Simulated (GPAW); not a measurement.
A computed N K-edge spectrum of one site in a crystal of B and N, with its zero at a photon energy of about 398.1 eV (raw 405.9 eV, less 7.8 eV of added terms; LDA puts this hole about 4 eV below PBE, itself good to a few eV). Method: GPAW, LDA, full core hole (charged cell) in a small cell, dipole transitions, broadening that rises with energy.

Energy from the lowest empty level; intensity scaled to a mean of 1 over the first 20 eV:

```
E (eV)  intensity
  -2.0       0.00
  -1.5       0.00
  -1.0       0.00
  -0.5       0.00
   0.0       0.03
   0.5       0.15
   1.0       0.43
   1.5       0.82
   2.0       1.18
   2.5       1.44
   3.0       1.72
   3.5       1.78
   4.0       1.87
   4.5       2.10
   5.0       2.46
   5.5       2.43
   6.0       2.12
   6.5       1.96
   7.0       1.82
   7.5       1.63
   8.0       1.55
   8.5       1.58
   9.0       1.62
   9.5       1.55
  10.0       1.36
  10.5       1.09
  11.0       0.80
  11.5       0.54
  12.0       0.35
  12.5       0.26
  13.0       0.27
  13.5       0.35
  14.0       0.46
  14.5       0.55
  15.0       0.56
  15.5       0.51
  16.0       0.41
  16.5       0.31
  17.0       0.24
  17.5       0.21
  18.0       0.23
  18.5       0.27
  19.0       0.31
  19.5       0.35
  20.0       0.36
  20.5       0.36
  21.0       0.35
  21.5       0.34
```

The database entry behind the starting cell has ideal inner coordinates that were not refined, so it need not match the best structure at ambient conditions.

Question: Which coordination does this site have?

A K edge sees empty p states; a tetrahedral site has σ* states alone, so there is no π* peak. It is atom 1 of BN (P6_3mc), with 3 B at 1.56 Å and 1 B at 1.57 Å (tetrahedral, site symmetry 3m). Its main maxima below 21 eV lie at 5.2 eV (2.52), 9.0 eV (1.62) and 14.9 eV (0.57). A near-edge spectrum doesn't fix the structure by itself; it is matched against candidates. The holes are only 4.9 Å apart, so the shape is probably not converged with cell size; no larger cell was run here. The mesh is coarse (0.27 Å⁻¹ between points), so small maxima may be mesh ripples. Lifetime broadening is put in by hand, and intensities beyond about 20 eV depend on it and on the partial waves; weight that the partial waves miss at high energy is lost. The structure is a published determination, not relaxed.

Run times and hardware (GPAW, LDA, BN, cutoff 500 eV), all on 4 MPI ranks of Arm Neoverse V1, shared host:

| run | atoms | k-mesh | spectrum's k-mesh | empty bands | core hole | wall time |
| --- | --- | --- | --- | --- | --- | --- |
| SCF | 4 | 11×11×6 | – | – | – | 12 s |
| core-level spectrum | 16 | 5×5×5 | 6×6×6 | 59 | FCH | 3.4 min |

[Banner, clock and machine lines of the logs are left out without a mark of their own.]

[Logs are printed without paths, hosts, clocks, repeated set-up lines and the standing remarks that a program may print on its own settings, such as how far it seeks lower states.]

[Hosts, paths, dates, database ids (printed as entryN), source tags and the programs' standing remarks are cut or masked in the printed files.]

[Lists of maxima count a maximum above −3 eV only where it reaches 4 % of the highest in the window and stands out from its surroundings by 2 % of it (1.5 % where it reaches 55 %); shoulders and weaker maxima are passed over, and of the rest the first, up to two pre-edge ones and the few strongest are named.]
